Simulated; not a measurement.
# GaSe: band edges against volume, part 4 of 5

Wanted: the band edges of GaSe over a range of volumes. The cell was relaxed beforehand at this level; its volume lies 7.5 % under that of the starting entry.

DFT PBEsol, scalar-relativistic, plane waves, PAW.

So far, gap (eV): step 5 (curvature at the band edges, V/V0 1.06) 1.34; step 8 (V/V0 1.03) 1.17; step 11 (V/V0 0.97) 0.913.

## (13) Band mesh and path, V/V0 0.94

The input, input.yaml:

```yaml
crystal:
  lattice:
    - [1.8601674063, 1.0739681528, 7.7879791994]
    - [-1.8601674063, 1.0739681528, 7.7879791994]
    - [0.0, -2.1479363056, 7.7879791994]
  atoms:
    - { symbol: Ga, position: [0.0519272987, 0.0519272987, 0.0519272987] }
    - { symbol: Ga, position: [0.9484575838, 0.9484575838, 0.9484575838] }
    - { symbol: Se, position: [0.7688334798, 0.7688334798, 0.7688334798] }
    - { symbol: Se, position: [0.5647816377, 0.5647816377, 0.5647816377] }
kpoints:
  mp_grid: { grid: [9, 9, 9] }
  band_path:
    path:
      - [[0.0, 0.0, 0.0], [-0.5, -0.5, -0.5], [-0.5, -0.17934441, -0.82065559]]
      - [[-0.17934441, 0.17934441, -0.5], [0.0, 0.0, -0.5], [0.0, 0.0, 0.0], [0.0, 0.33967221, -0.33967221]]
      - [[-0.33967221, 0.0, -0.66032779], [-0.5, 0.0, -0.5], [0.0, 0.0, 0.0]]
    npoints: 8
hamiltonian:
  xc: pbesol
scf:
  occupations: { method: gaussian, width: 0.01 }
  n_extra_bands: 10
output:
  eigenvalues: true
  boltztrap: { nscf_kmesh: [18, 18, 18] }
checkpoint:
  read: start.run
  write: ck
  compress: false
  write_wavefunctions: false
  write_every: 100000
```

Run with:

```
$ dft run input.yaml --threads 4 --pin off --max-ram 8192MiB --backend cpu --events-out ev --progress --plain --runs-dir out
```

Numbers of over 12 decimals in the logs are rounded to 6 here.

The log of the run:

```text
[...]
Crystal: 4 atoms, lattice volume = 93.351 Å³
Basis set: ecut = 420 eV, 1827 PW (Γ), FFT grids on a1−a3, a2−a3, a3
Bands: 39, of which v1, the nominal top of the filled ones, is band 29 counted from 1 (28 counted from 0)
Symmetry: 6 space group operations
[...]
k-points: 85 of 729 (time reversal used)
[...]
--- Band table (eV; the first three rows and the last of 85) ---
  k-point 0: bands = [... 25 lower, 6.5411, 6.5411, 6.5737, 6.5737, 9.9370, 10.1644, 11.9142, 11.9142, ... 6 higher]
  k-point 1: bands = [... 25 lower, 5.9942, 6.3071, 6.3947, 6.5460, 10.4148, 10.7348, 11.5237, 12.1483, ... 6 higher]
  k-point 2: bands = [... 25 lower, 5.5267, 5.8503, 5.9561, 6.6387, 9.8809, 10.4117, 12.1789, 12.5169, ... 6 higher]
  k-point 84: bands = [... 25 lower, 5.6493, 6.1918, 6.5245, 7.8424, 9.7755, 10.6703, 11.6069, 12.0440, ... 6 higher]
[key lines of the parts left out:]
SCF converged after 2 iterations
Free energy (F): -18337.022345 eV
Fermi energy:    8.417890 eV
```

Run time: 35 s. Hardware: 4 threads of Arm Neoverse V2, shared host; peak memory 1.1 GiB; 2.3 min of CPU time.

## (14) Curvature at the band edges, V/V0 0.94

input.yaml, the sections that differ from step 13:

```yaml
kpoints:
  mp_grid: { grid: [9, 9, 9] }
output:
  eigenvalues: true
  eigenstates:
    kpoints:
      - [-0.5, -0.5, -0.5]
      - [-0.497631561, -0.502368439, -0.5]
      - [-0.498632581, -0.498632581, -0.502734837]
      - [-0.490084037, -0.490084037, -0.490084037]
      - [-0.49735835, -0.500707828, -0.501933822]
      - [-0.499292172, -0.50264165, -0.498066178]
      - [-0.491313616, -0.494663094, -0.492988355]
      - [-0.505336906, -0.508686384, -0.507011645]
      [... 204 more points cut here ...]
# crystal, hamiltonian, scf, checkpoint: as in step 13
```

The log of the run:

```text
[...]
Crystal: 4 atoms, lattice volume = 93.351 Å³
Basis set: ecut = 420 eV, 1827 PW (Γ), FFT grids on a1−a3, a2−a3, a3
Bands: 39, of which v1, the nominal top of the filled ones, is band 29 counted from 1 (28 counted from 0)
Symmetry: 6 space group operations
[...]
k-points: 85 of 729 (time reversal used)
[...]
--- Band table (eV; the first three rows and the last of 85) ---
  k-point 0: bands = [... 25 lower, 6.5411, 6.5411, 6.5737, 6.5737, 9.9370, 10.1644, 11.9142, 11.9142, ... 6 higher]
  k-point 1: bands = [... 25 lower, 5.9942, 6.3071, 6.3947, 6.5460, 10.4148, 10.7348, 11.5237, 12.1483, ... 6 higher]
  k-point 2: bands = [... 25 lower, 5.5267, 5.8503, 5.9561, 6.6387, 9.8809, 10.4117, 12.1789, 12.5169, ... 6 higher]
  k-point 84: bands = [... 25 lower, 5.6493, 6.1918, 6.5245, 7.8424, 9.7755, 10.6703, 11.6069, 12.0440, ... 6 higher]
[key lines of the parts left out:]
SCF converged after 2 iterations
Free energy (F): -18337.022345 eV
Fermi energy:    8.417890 eV
```

Wall time 15 s (4 threads); peak memory 0.63 GiB.

Principal masses from central differences at 0.008 and 0.03 1/Å; none where several bands meet, where no mass tensor could be fitted or where the gap at the point is too small for a parabola. Band extrema:

```csv
band,point,k1,k2,k3,valleys in the zone,degeneracy,E - E_VBM (eV),direct gap there (eV),m1 (m_e),m2 (m_e),m3 (m_e),DOS mass of one valley (m_e),conductivity mass (m_e),non-parabolicity (1/eV)
conduction,T,-0.5,-0.5,-0.5,1,1,0.8565,0.8565,0.087,0.114,0.114,0.104,0.103,0.78
conduction,F,0,-0.5,-0.5,3,1,0.8646,2.972,0.209,0.22,0.776,0.329,0.282,-
conduction,L,0,0,-0.5,3,1,0.9304,3.104,0.192,0.277,1.89,0.465,0.321,-
valence,T,-0.5,-0.5,-0.5,1,1,0,0.8565,0.0737,1.33,1.33,0.506,0.199,1.9
```

At V/V0 = 0.94 the gap is 0.86 eV, from T to T, against 0.91 eV (T to T) at 0.97.

## (15) Another volume, V/V0 0.9

The next volume of the series.

The cell differs from the one that the last finished run ended in (a 8.079 → 8.157 Å, b 8.079 → 8.157 Å, c 8.079 → 8.157 Å, α 26.6 → 25.6°, β 26.6 → 25.6°, γ 26.6 → 25.6°).

The input, input.yaml:

```yaml
crystal:
  lattice:
    - [1.8089142557, 1.0443771324, 7.8851060174]
    - [-1.8089142557, 1.0443771324, 7.8851060174]
    - [0.0, -2.0887542649, 7.8851060174]
  atoms:
    - { symbol: Ga, position: [0.0498082527, 0.0498082527, 0.0498082527] }
    - { symbol: Ga, position: [0.9505371293, 0.9505371293, 0.9505371293] }
    - { symbol: Se, position: [0.7642876792, 0.7642876792, 0.7642876792] }
    - { symbol: Se, position: [0.5693669388, 0.5693669388, 0.5693669388] }
kpoints:
  mp_grid: { grid: [9, 9, 9] }
hamiltonian:
  xc: pbesol
scf:
  occupations: { method: gaussian, width: 0.02 }
output:
  forces: true
  stress: true
  eigenvalues: true
relax:
  adjacent_minimum: "off"
  f_tol: 0.001
  max_steps: 60
  cell: { stress_tol: 0.02, fix: [volume] }
```

The log of the run:

```text
[...]
Crystal: 4 atoms, lattice volume = 89.379 Å³
Basis set: ecut = 420 eV, 1713 PW (Γ), FFT grids on a1−a3, a2−a3, a3, exchange–correlation on 50×50×120 points (8 copies of the dense FFT grid, shifted against one another)
Bands: 35, of which v1, the nominal top of the filled ones, is band 29 counted from 1 (28 counted from 0)
Symmetry: 6 space group operations
[...]
cell:  # Å, volume = 89.3787 Å³
    - [1.843959, 1.064610, 7.588235]
    - [-1.843959, 1.064610, 7.588235]
    - [4.077315583244858e-18, -2.129221, 7.588235]
  atoms:
    - { symbol: Ga, position: [0.052925, 0.052925, 0.052925] }
    - { symbol: Ga, position: [0.947506, 0.947506, 0.947506] }
    - { symbol: Se, position: [0.771300, 0.771300, 0.771300] }
    - { symbol: Se, position: [0.562269, 0.562269, 0.562269] }
[key lines of the parts left out:]
SCF converged after 8 iterations
Free energy (F): -18336.966911 eV
Fermi energy:    9.029136 eV
P = ⅓ Tr σ = 3.2032 GPa (32.032 kbar)
```

The job ended after 33 s (4 threads; peak memory 0.54 GiB; 2.2 min of CPU time).

The relaxation ends with a largest force component of 2.2e-4 eV/Å.

## (16) Bands over the whole zone, V/V0 0.9

The input, input.yaml:

```yaml
crystal:
  lattice:
    - [1.8439594675, 1.0646104949, 7.5882347646]
    - [-1.8439594675, 1.0646104949, 7.5882347646]
    - [0.0, -2.1292209899, 7.5882347646]
  atoms:
    - { symbol: Ga, position: [0.0529253114, 0.0529253114, 0.0529253114] }
    - { symbol: Ga, position: [0.9475057589, 0.9475057589, 0.9475057589] }
    - { symbol: Se, position: [0.7713003617, 0.7713003617, 0.7713003617] }
    - { symbol: Se, position: [0.5622685681, 0.5622685681, 0.5622685681] }
kpoints:
  mp_grid: { grid: [9, 9, 9] }
  band_path:
    path:
      - [[0.0, 0.0, 0.0], [-0.5, -0.5, -0.5], [-0.5, -0.17978893, -0.82021107]]
      - [[-0.17978893, 0.17978893, -0.5], [0.0, 0.0, -0.5], [0.0, 0.0, 0.0], [0.0, 0.33989446, -0.33989446]]
      - [[-0.33989446, 0.0, -0.66010554], [-0.5, 0.0, -0.5], [0.0, 0.0, 0.0]]
    npoints: 8
hamiltonian:
  xc: pbesol
scf:
  occupations: { method: gaussian, width: 0.01 }
  n_extra_bands: 10
output:
  eigenvalues: true
  boltztrap: { nscf_kmesh: [18, 18, 18] }
checkpoint:
  read: start.run
  write: ck
  compress: false
  write_wavefunctions: false
  write_every: 100000
```

The log of the run:

```text
[...]
Crystal: 4 atoms, lattice volume = 89.379 Å³
Basis set: ecut = 420 eV, 1735 PW (Γ), FFT grids on a1−a3, a2−a3, a3
Bands: 39, of which v1, the nominal top of the filled ones, is band 29 counted from 1 (28 counted from 0)
Symmetry: 6 space group operations
[...]
k-points: 85 of 729 (time reversal used)
[...]
--- Band table (eV; the first three rows and the last of 85) ---
  k-point 0: bands = [... 25 lower, 7.0983, 7.0983, 7.2043, 7.2043, 10.7595, 10.8875, 12.5611, 12.5611, ... 6 higher]
  k-point 1: bands = [... 25 lower, 6.5970, 6.8567, 7.0170, 7.0941, 11.1878, 11.4272, 12.2049, 12.7985, ... 6 higher]
  k-point 2: bands = [... 25 lower, 6.1791, 6.3794, 6.5664, 7.1890, 10.4881, 11.0714, 12.7689, 13.1860, ... 6 higher]
  k-point 84: bands = [... 25 lower, 6.2402, 6.7366, 7.1576, 8.5334, 10.5198, 11.3251, 12.2625, 12.6563, ... 6 higher]
[key lines of the parts left out:]
SCF converged after 2 iterations
Free energy (F): -18336.966911 eV
Fermi energy:    9.029332 eV
```

Elapsed: 34 s, on 4 threads; peak memory 1.1 GiB; 2.2 min of CPU time.

Electronic bands along the path, in eV, zero at the Fermi level of the run; v1 is the highest filled band, c1 the lowest empty one:

```csv
point,v4,v3,v2,v1,c1,c2,c3,c4
Γ,-1.93,-1.93,-1.82,-1.82,1.73,1.86,3.53,3.53
halfway,-2.01,-1.74,-1.74,-1.45,1.33,1.80,3.47,3.47
T,-2.05,-1.69,-1.69,-0.32,0.56,1.75,3.41,3.41
halfway,-4.22,-3.57,-3.04,-1.41,2.12,2.62,3.66,4.14
H2,-5.17,-3.71,-3.34,-2.84,0.81,2.17,3.17,4.38
jump to H0,-5.17,-3.71,-3.34,-2.84,0.81,2.17,3.17,4.38
halfway,-4.68,-4.24,-3.25,-2.41,1.38,1.98,2.98,4.12
L,-3.56,-3.34,-3.21,-2.59,0.42,1.40,3.23,3.32
halfway,-2.89,-2.77,-2.58,-1.86,1.22,1.92,3.60,4.14
Γ,-1.93,-1.93,-1.82,-1.82,1.73,1.86,3.53,3.53
halfway,-3.54,-3.44,-2.55,-1.85,1.87,2.11,2.96,4.35
S0,-5.19,-3.78,-3.31,-2.78,0.89,1.96,3.38,4.21
jump to S2,-5.19,-3.78,-3.31,-2.78,0.89,1.96,3.38,4.21
halfway,-4.12,-3.79,-3.58,-2.66,1.05,1.49,3.37,3.79
F,-3.78,-3.58,-2.92,-2.56,0.35,1.41,2.76,2.91
halfway,-3.15,-2.91,-2.42,-1.53,1.22,1.76,3.75,4.03
Γ,-1.93,-1.93,-1.82,-1.82,1.73,1.86,3.53,3.53
```

The path shows an indirect gap of 0.67 eV (valence top at T, conduction bottom at F). The least direct gap is 0.88 eV.

## (17) Curvature at the band edges, V/V0 0.9

input.yaml, the sections that differ from step 16:

```yaml
kpoints:
  mp_grid: { grid: [9, 9, 9] }
output:
  eigenvalues: true
  eigenstates:
    kpoints:
      - [0.0, -0.5, -0.5]
      - [0.002347802, -0.502347802, -0.5]
      - [0.001355504, -0.498644496, -0.502711008]
      - [0.009661641, -0.490338359, -0.490338359]
      - [0.002618633, -0.500701661, -0.501916972]
      - [0.000701661, -0.502618633, -0.498083028]
      - [0.008491958, -0.494828335, -0.493168188]
      - [-0.005171665, -0.508491958, -0.506831812]
      [... 204 more points cut here ...]
# crystal, hamiltonian, scf, checkpoint: as in step 16
```

The log of the run:

```text
[...]
Crystal: 4 atoms, lattice volume = 89.379 Å³
Basis set: ecut = 420 eV, 1735 PW (Γ), FFT grids on a1−a3, a2−a3, a3
Bands: 39, of which v1, the nominal top of the filled ones, is band 29 counted from 1 (28 counted from 0)
Symmetry: 6 space group operations
[...]
k-points: 85 of 729 (time reversal used)
[...]
--- Band table (eV; the first three rows and the last of 85) ---
  k-point 0: bands = [... 25 lower, 7.0983, 7.0983, 7.2043, 7.2043, 10.7595, 10.8875, 12.5611, 12.5611, ... 6 higher]
  k-point 1: bands = [... 25 lower, 6.5970, 6.8567, 7.0170, 7.0941, 11.1878, 11.4272, 12.2049, 12.7985, ... 6 higher]
  k-point 2: bands = [... 25 lower, 6.1791, 6.3794, 6.5664, 7.1890, 10.4881, 11.0714, 12.7689, 13.1860, ... 6 higher]
  k-point 84: bands = [... 25 lower, 6.2402, 6.7366, 7.1576, 8.5334, 10.5198, 11.3251, 12.2625, 12.6563, ... 6 higher]
[key lines of the parts left out:]
SCF converged after 2 iterations
Free energy (F): -18336.966911 eV
Fermi energy:    9.029332 eV
```

Elapsed: 15 s, on 4 threads; peak memory 0.62 GiB.

Principal masses from central differences at 0.008 and 0.03 1/Å; none where several bands meet, where no mass tensor could be fitted or where the gap at the point is too small for a parabola. Band extrema:

```csv
band,point,k1,k2,k3,valleys in the zone,degeneracy,E - E_VBM (eV),direct gap there (eV),m1 (m_e),m2 (m_e),m3 (m_e),DOS mass of one valley (m_e),conductivity mass (m_e),non-parabolicity (1/eV)
conduction,F,0,-0.5,-0.5,3,1,0.6725,2.907,0.186,0.208,0.754,0.308,0.261,-
conduction,L,0,0,-0.5,3,1,0.7397,3.006,0.186,0.239,1.83,0.433,0.296,-
conduction,T,-0.5,-0.5,-0.5,1,1,0.8767,0.8767,0.0819,0.115,0.115,0.103,0.101,0.7
valence,T,-0.5,-0.5,-0.5,1,1,0,0.8767,0.0695,1.44,1.44,0.524,0.19,1.8
```

At V/V0 = 0.9 the gap is 0.67 eV, from T to F, against 0.86 eV (T to T) at 0.94.

## (18) Another volume, V/V0 0.85

The next volume of the series.

The cell differs from the one that the last finished run ended in (a 7.881 → 8.003 Å, b 7.881 → 8.003 Å, c 7.881 → 8.003 Å, α 27.1 → 25.6°, β 27.1 → 25.6°, γ 27.1 → 25.6°).

The input, input.yaml:

```yaml
crystal:
  lattice:
    - [1.7747756169, 1.0246671802, 7.7362947705]
    - [-1.7747756169, 1.0246671802, 7.7362947705]
    - [0.0, -2.0493343603, 7.7362947705]
  atoms:
    - { symbol: Ga, position: [0.0498082527, 0.0498082527, 0.0498082527] }
    - { symbol: Ga, position: [0.9505371293, 0.9505371293, 0.9505371293] }
    - { symbol: Se, position: [0.7642876792, 0.7642876792, 0.7642876792] }
    - { symbol: Se, position: [0.5693669388, 0.5693669388, 0.5693669388] }
kpoints:
  mp_grid: { grid: [9, 9, 9] }
hamiltonian:
  xc: pbesol
scf:
  occupations: { method: gaussian, width: 0.02 }
output:
  forces: true
  stress: true
  eigenvalues: true
relax:
  adjacent_minimum: "off"
  f_tol: 0.001
  max_steps: 60
  cell: { stress_tol: 0.02, fix: [volume] }
```

The log of the run:

```text
[...]
Crystal: 4 atoms, lattice volume = 84.413 Å³
Basis set: ecut = 420 eV, 1627 PW (Γ), FFT grids on a1−a3, a2−a3, a3, exchange–correlation on 48×48×108 points (8 copies of the dense FFT grid, shifted against one another)
Bands: 35, of which v1, the nominal top of the filled ones, is band 29 counted from 1 (28 counted from 0)
Symmetry: 6 space group operations
[...]
--- Relaxed structure (6 steps of the walk, 6 accepted, 1 SCFs on fresh bases) ---
[...]
cell:  # Å, volume = 84.4132 Å³
    - [1.816677, 1.048859, 7.383539]
    - [-1.816677, 1.048859, 7.383539]
    - [0, -2.097718, 7.383539]
  atoms:
    - { symbol: Ga, position: [0.053757, 0.053757, 0.053757] }
    - { symbol: Ga, position: [0.946750, 0.946750, 0.946750] }
    - { symbol: Se, position: [0.773841, 0.773841, 0.773841] }
    - { symbol: Se, position: [0.559652, 0.559652, 0.559652] }
[key lines of the parts left out:]
SCF converged after 7 iterations
Free energy (F): -18336.818108 eV
Fermi energy:    9.857998 eV
P = ⅓ Tr σ = 6.6341 GPa (66.341 kbar)
```

Run time: 37 s. Hardware: 4 threads; peak memory 0.53 GiB.

The relaxation ends with a largest force component of 1.8e-4 eV/Å.

## (19) Bands over the whole zone, V/V0 0.85

The input, input.yaml:

```yaml
crystal:
  lattice:
    - [1.8166768352, 1.0488588598, 7.3835387589]
    - [-1.8166768352, 1.0488588598, 7.3835387589]
    - [0.0, -2.0977177196, 7.3835387589]
  atoms:
    - { symbol: Ga, position: [0.0537569081, 0.0537569081, 0.0537569081] }
    - { symbol: Ga, position: [0.9467500165, 0.9467500165, 0.9467500165] }
    - { symbol: Se, position: [0.7738410083, 0.7738410083, 0.7738410083] }
    - { symbol: Se, position: [0.5596520671, 0.5596520671, 0.5596520671] }
kpoints:
  mp_grid: { grid: [9, 9, 9] }
  band_path:
    path:
      - [[0.0, 0.0, 0.0], [-0.5, -0.5, -0.5], [-0.5, -0.1801195, -0.8198805]]
      - [[-0.1801195, 0.1801195, -0.5], [0.0, 0.0, -0.5], [0.0, 0.0, 0.0], [0.0, 0.34005975, -0.34005975]]
      - [[-0.34005975, 0.0, -0.65994025], [-0.5, 0.0, -0.5], [0.0, 0.0, 0.0]]
    npoints: 8
hamiltonian:
  xc: pbesol
scf:
  occupations: { method: gaussian, width: 0.01 }
  n_extra_bands: 10
output:
  eigenvalues: true
  boltztrap: { nscf_kmesh: [18, 18, 18] }
checkpoint:
  read: start.run
  write: ck
  compress: false
  write_wavefunctions: false
  write_every: 100000
```

The log of the run:

```text
[...]
Crystal: 4 atoms, lattice volume = 84.413 Å³
Basis set: ecut = 420 eV, 1639 PW (Γ), FFT grids on a1−a3, a2−a3, a3
Bands: 39, of which v1, the nominal top of the filled ones, is band 29 counted from 1 (28 counted from 0)
Symmetry: 6 space group operations
[...]
k-points: 85 of 729 (time reversal used)
[...]
--- Band table (eV; the first three rows and the last of 85) ---
  k-point 0: bands = [... 25 lower, 7.8804, 7.8804, 8.0910, 8.0910, 11.8764, 11.9646, 13.4776, 13.4776, ... 6 higher]
  k-point 1: bands = [... 25 lower, 7.3968, 7.6178, 7.8690, 7.8971, 12.2790, 12.4086, 13.1917, 13.7196, ... 6 higher]
  k-point 2: bands = [... 25 lower, 7.0162, 7.1032, 7.4274, 7.9572, 11.3344, 11.9993, 13.5583, 14.1351, ... 6 higher]
  k-point 84: bands = [... 25 lower, 7.0826, 7.4973, 8.0467, 9.4509, 11.6050, 12.2640, 13.2000, 13.5272, ... 6 higher]
[key lines of the parts left out:]
SCF converged after 2 iterations
Free energy (F): -18336.818108 eV
Fermi energy:    9.858240 eV
```

Wall time 32 s (4 threads); peak memory 1 GiB; 2.1 min of CPU time.

(Part 4 of 5 ends here.)

[Launcher and loader lines and one remark on files are left out of these logs.]

[Logs are printed without paths, hosts, clocks, repeated set-up lines and the standing remarks that a program may print on its own settings, such as how far it seeks lower states.]

[Hosts, paths, dates, database ids (printed as entryN), source tags and the programs' standing remarks are cut or masked in the printed files.]
